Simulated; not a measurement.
# SnH5CN2Cl3 (Amm2): bands and screening cutoff converge together, part 2 of 2

Wanted: the G0W0 gap of SnH5CN2Cl3 (Amm2) over a grid of bands and cutoffs.

G0W0 on PBE, plane waves, PAW; PAW set soft_1. Known limits of the many-body steps: not at the basis limit; no spin-orbit coupling; coarse k mesh.

So far. Step 6 (155 empty bands, screening to 150 eV): The G0W0 gap on the mesh is 2.077 eV.

### Step 7. 807 empty bands, screening to 150 eV

The input, input.yaml:

```yaml
crystal:
  lattice:
    - [6.040487, 0.0, 0.0]
    - [0.0, 3.859191, 4.153885]
    - [0.0, -3.859191, 4.153885]
  atoms:
    - { symbol: Sn, position: [0.5, 0.372251, 0.372251] }
    - { symbol: H, position: [0.205496, 0.725508, 0.725508] }
    - { symbol: H, position: [0.794504, 0.725508, 0.725508] }
    - { symbol: H, position: [0.329683, 0.916176, 0.916176] }
    - { symbol: H, position: [0.670317, 0.916176, 0.916176] }
    - { symbol: H, position: [0.0, 0.053322, 0.053322] }
    - { symbol: C, position: [0.0, 0.921717, 0.921717] }
    - { symbol: "N", position: [0.191086, 0.847581, 0.847581] }
    - { symbol: "N", position: [0.808914, 0.847581, 0.847581] }
    - { symbol: Cl, position: [0.5, 0.855812, 0.351215] }
    - { symbol: Cl, position: [0.5, 0.351215, 0.855812] }
    - { symbol: Cl, position: [0.0, 0.393951, 0.393951] }
kpoints:
  mp_grid: { grid: [2, 2, 2] }
hamiltonian:
  xc: pbe
  pseudopotentials: { kind: paw, paw: { folder: soft_1 } }
scf:
  occupations: { method: fixed }
gw:
  n_empty_bands: 807
  ecut_chi: 150
  qp_bands: [v4, c4]
  qp_kpoints: band_edges
  screening: { model: contour_deformation }
```

Run with:

```
> dft run input.yaml --threads 2 --pin off --max-ram 92160MiB --backend cuda --events-out ev --progress --plain --runs-dir out --devices 1 --max-vram 13GiB
```

Numbers of over 12 decimals in the logs are rounded to 6 here.

The program printed:

```text
GPUs: using 1 of 1 available (devices: 1).
[...]
GPU FFT provider: cuFFT
GPU libraries: cuBLAS 13.8.2, cuFFT 12.4.0, cuSOLVER 12.3.4
Crystal: 12 atoms, lattice volume = 193.666 Å³
Basis set: ecut = 420 eV, 3785 PW (Γ)
Bands: 39, of which v1, the nominal top of the filled ones, is band 27 counted from 1 (26 counted from 0)
Symmetry: 4 space group operations
[...]
k-points: 6 of 8
[...]
5    27      2.7262   -19.6743     1.3783   -17.5458  0.7261     1.9491     1.9761  root
     5    28      3.9796    -6.9387    -3.8326   -10.9846  0.7504     4.1945     4.1928  root
     5    29      4.3052    -7.6237    -3.9819   -11.8742  0.7479     4.5766     4.5738  root
     5    30      4.3741    -7.4015    -3.9765   -11.6396  0.7468     4.6383     4.6356  root
     5    31      5.7031    -9.3505    -4.7271   -15.2533  0.7330     7.0174     6.8789  root ?
[key lines of the parts left out:]
SCF converged after 9 iterations
Free energy (F): -10366.961973 eV
Fermi energy:    2.726207 eV
```

Elapsed: 23 s, on 1 × NVIDIA H100 80GB HBM3 (shared by 6 runs) with 2 threads of AMD EPYC 7R13 (Zen 3), shared host; peak memory 2.1 GiB; 35 s of CPU time.

The G0W0 gap on the mesh is 2.217 eV.

### Step 8. 1434 empty bands, screening to 220 eV

input.yaml: that of step 7 with these lines changed.

```diff
@@ -26,4 +26,4 @@
 gw:
-  n_empty_bands: 807
-  ecut_chi: 150
+  n_empty_bands: 1434
+  ecut_chi: 220
   qp_bands: [v4, c4]
```

The program printed:

```text
GPUs: using 1 of 1 available (devices: 1).
[...]
GPU FFT provider: cuFFT
GPU libraries: cuBLAS 13.8.2, cuFFT 12.4.0, cuSOLVER 12.3.4
Crystal: 12 atoms, lattice volume = 193.666 Å³
Basis set: ecut = 420 eV, 3785 PW (Γ)
Bands: 39, of which v1, the nominal top of the filled ones, is band 27 counted from 1 (26 counted from 0)
Symmetry: 4 space group operations
[...]
k-points: 6 of 8
[...]
5    26      0.9153   -20.6598     3.3934   -16.1308  0.6910    -0.3385    -0.2204  root ?
[...]
5    28      3.9796    -6.9387    -3.8772   -10.9846  0.7501     4.1492     4.1482  root
     5    29      4.3052    -7.6237    -4.0366   -11.8742  0.7476     4.5208     4.5191  root
     5    30      4.3741    -7.4015    -4.0276   -11.6396  0.7465     4.5863     4.5846  root
     5    31      5.7031    -9.3505    -4.7980   -15.2533  0.7315     6.9021     6.8080  root
[key lines of the parts left out:]
SCF converged after 9 iterations
Free energy (F): -10366.961973 eV
Fermi energy:    2.726207 eV
```

The job ended after 39 s (1 × NVIDIA H100 80GB HBM3 (shared by 6 runs) with 2 threads; peak memory 3.5 GiB; 69 s of CPU time).

The G0W0 gap on the mesh is 2.301 eV.

### Step 9. 439 empty bands, screening to 300 eV

input.yaml: that of step 8 with these lines changed.

```diff
@@ -26,4 +26,4 @@
 gw:
-  n_empty_bands: 1434
-  ecut_chi: 220
+  n_empty_bands: 439
+  ecut_chi: 300
   qp_bands: [v4, c4]
```

The program printed:

```text
GPUs: using 1 of 1 available (devices: 1).
[...]
GPU FFT provider: cuFFT
GPU libraries: cuBLAS 13.8.2, cuFFT 12.4.0, cuSOLVER 12.3.4
Crystal: 12 atoms, lattice volume = 193.666 Å³
Basis set: ecut = 420 eV, 3785 PW (Γ)
Bands: 39, of which v1, the nominal top of the filled ones, is band 27 counted from 1 (26 counted from 0)
Symmetry: 4 space group operations
[...]
k-points: 6 of 8
[...]
3    29      5.5246    -8.8386    -4.4861   -14.5140  0.7362     6.8668     6.7139  root ?
[...]
5    28      3.9796    -6.9387    -3.7446   -10.9846  0.7504     4.2842     4.2808  root
     5    29      4.3052    -7.6237    -3.8870   -11.8742  0.7479     4.6741     4.6687  root
     5    30      4.3741    -7.4015    -3.8818   -11.6396  0.7468     4.7355     4.7304  root
     5    31      5.7031    -9.3505    -4.4971   -15.2533  0.7317     7.1676     7.1089  root
[key lines of the parts left out:]
SCF converged after 9 iterations
Free energy (F): -10366.961973 eV
Fermi energy:    2.726207 eV
```

The job ended after 22 s (1 × NVIDIA H100 80GB HBM3 (shared by 6 runs) with 2 threads; peak memory 5.6 GiB).

The G0W0 gap on the mesh is 2.201 eV.

### Step 10. The grid

Start PBE, 2×2×2 mesh. Times are wall times on 1 × NVIDIA H100 80GB HBM3 (shared by 6 runs) with 2 threads of AMD EPYC 7R13 (Zen 3), shared host, good to a factor of about two.

```tsv
cutoff (eV)	plane waves at q = 0	bands summed	gap (eV)	Σc valence (eV)	Σc conduction (eV)	time
50	163	182	1.946	1.96	-3.52	9 s
50	163	834	1.953	1.77	-3.71	23 s
100	441	466	2.127	1.56	-3.74	17 s
100	441	2312	2.152	1.45	-3.83	2.1 min
150	819	182	2.077	1.84	-3.51	8.9 s
150	819	834	2.217	1.38	-3.83	23 s
220	1417	1461	2.301	1.25	-3.88	39 s
300	2277	466	2.201	1.48	-3.74	22 s
```

### Step 11. Outcome

```json
{
 "182 bands, 50 eV": "1.946 eV",
 "834 bands, 50 eV": "1.953 eV",
 "466 bands, 100 eV": "2.127 eV",
 "2312 bands, 100 eV": "2.152 eV",
 "182 bands, 150 eV": "2.077 eV",
 "834 bands, 150 eV": "2.217 eV",
 "1461 bands, 220 eV": "2.301 eV",
 "466 bands, 300 eV": "2.201 eV",
 "estimated limit along the diagonal": "2.41 eV",
 "mesh and start": "2×2×2, PBE"
}
```

**Reading.** At 50 eV, going from 182 to 834 bands moves the gap by +0.01 eV. At 100 eV, going from 466 to 2312 bands moves the gap by +0.02 eV. At 150 eV, going from 182 to 834 bands moves the gap by +0.14 eV. At 182 bands, raising the cutoff from 50 to 150 eV moves it by +0.13 eV. At 834 bands, raising the cutoff from 50 to 150 eV moves it by +0.26 eV. At 466 bands, raising the cutoff from 100 to 300 eV moves it by +0.07 eV. Along the diagonal, where both rise together, the two highest rungs point to 2.41 eV. Gaps are over the mesh's points; an edge off the mesh would be missed. A low cutoff hides what high bands add, so a band series at one cutoff can look settled before the gap is. The 2×2×2 mesh is coarse for this cell (its supercell is 11 Å along the shortest edge). The RPA ε∞ on it, from the PBE start, is 8.56, 9.94 and 10.15; such meshes misread the long-range screening, most where the gap is narrow. The many-body steps are scalar-relativistic: spin-orbit coupling is not in them.

[Paths, hosts, dates, memory and timing lines, banners, echoed tables and standing remarks are left out of the program output.]

[Logs are printed without paths, hosts, clocks, repeated set-up lines and the standing remarks that a program may print on its own settings, such as how far it seeks lower states.]

[Runs of the session that timed out or met a known fault of the program may be left out.]

[Cells called generated may have been cut or substituted from an entry of the Crystallography Open Database or the Materials Project.]

[Hosts, paths, dates, database ids (printed as entryN), source tags and the programs' standing remarks are cut or masked in the printed files.]
